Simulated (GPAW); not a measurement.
Consider CaF2 (Fluorite, Fm-3m).

```cif
data_structure
_symmetry_space_group_name_H-M 'P 1'
_symmetry_Int_Tables_number 1
_cell_length_a 3.8622
_cell_length_b 3.8622
_cell_length_c 3.8622
_cell_angle_alpha 60.000
_cell_angle_beta 60.000
_cell_angle_gamma 60.000
_cell_volume 40.74
loop_
_atom_site_label
_atom_site_type_symbol
_atom_site_fract_x
_atom_site_fract_y
_atom_site_fract_z
_atom_site_occupancy
Ca1 Ca 0.00000 0.00000 0.00000 1
F2 F 0.75000 0.75000 0.75000 1
F3 F 0.25000 0.25000 0.25000 1
```

Absorber: atom 2, with 4 Ca at 2.37 Å (tetrahedral, site symmetry -43m). Method: GPAW, PBE, full core hole (charged cell), 12-atom cell with 5.5 Å between holes, 5×5×5 k points, dipole transitions, Gaussian full width 0.9 eV up to 4 eV, rising linearly to 3.5 eV at 25 eV.

**Question.** Predict the near-edge structure at the F K edge.

Main maxima up to 24 eV above the zero (height): 1.5 eV (2.15), 3.4 eV (2.61), 7.5 eV (1.56), 10.0 eV (1.19) and 17.9 eV (1.06). A K edge sees empty p states on the absorber. The total-energy difference plus the lowest empty eigenvalue puts the zero at 696.07 eV. One term is added: -9.97 eV, since the hole is spin-paired here and a spin-polarised one costs that much less in the free atom (computed apart). The photon energy is then 686.10 eV. The functional and the charged cell's background leave an error of a few eV in such absolute values.

The F K spectrum (energy from the lowest empty level; intensity scaled to a mean of 1 over the first 20 eV):

```csv
E (eV),intensity
-2.0,0.00
-1.0,0.00
0.0,0.02
1.0,1.23
2.0,1.25
3.0,2.01
4.0,1.27
5.0,0.36
6.0,0.53
7.0,1.31
8.0,1.33
9.0,1.01
10.0,1.19
11.0,1.01
12.0,0.81
13.0,0.73
14.0,0.79
15.0,0.78
16.0,0.83
17.0,0.97
18.0,1.06
19.0,0.89
20.0,0.63
21.0,0.47
22.0,0.41
23.0,0.44
24.0,0.58
25.0,0.82
26.0,1.09
27.0,1.32
28.0,1.48
29.0,1.52
```

The holes are only 5.5 Å apart, so the shape is probably not converged with cell size; no larger cell was run here. The mesh is coarse (0.23 Å⁻¹ between points), so small maxima may be mesh ripples. The structure is a published determination, not relaxed.

Measured cost of the runs behind these results (GPAW, PBE, CaF2, cutoff 500 eV), all on 4 MPI ranks of Intel Xeon Platinum 8488C (Sapphire Rapids), shared host:

| run | atoms | k-mesh | spectrum's k-mesh | empty bands | core hole | wall time |
| --- | --- | --- | --- | --- | --- | --- |
| SCF | 3 | 8×8×8 | – | – | – | 5.2 s |
| core-level spectrum | 12 | 3×3×3 | 5×5×5 | 100 | FCH | 47 s |

[Banner, clock and machine lines of the logs are left out without a mark of their own.]

[Logs are printed without paths, hosts, clocks, repeated set-up lines and the standing remarks that a program may print on its own settings, such as how far it seeks lower states.]

[Hosts, paths, dates, database ids (printed as entryN), source tags and the programs' standing remarks are cut or masked in the printed files.]

[Lists of maxima count a maximum above −3 eV only where it reaches 4 % of the highest in the window and stands out from its surroundings by 2 % of it (1.5 % where it reaches 55 %); shoulders and weaker maxima are passed over, and of the rest the first, up to two pre-edge ones and the few strongest are named.]
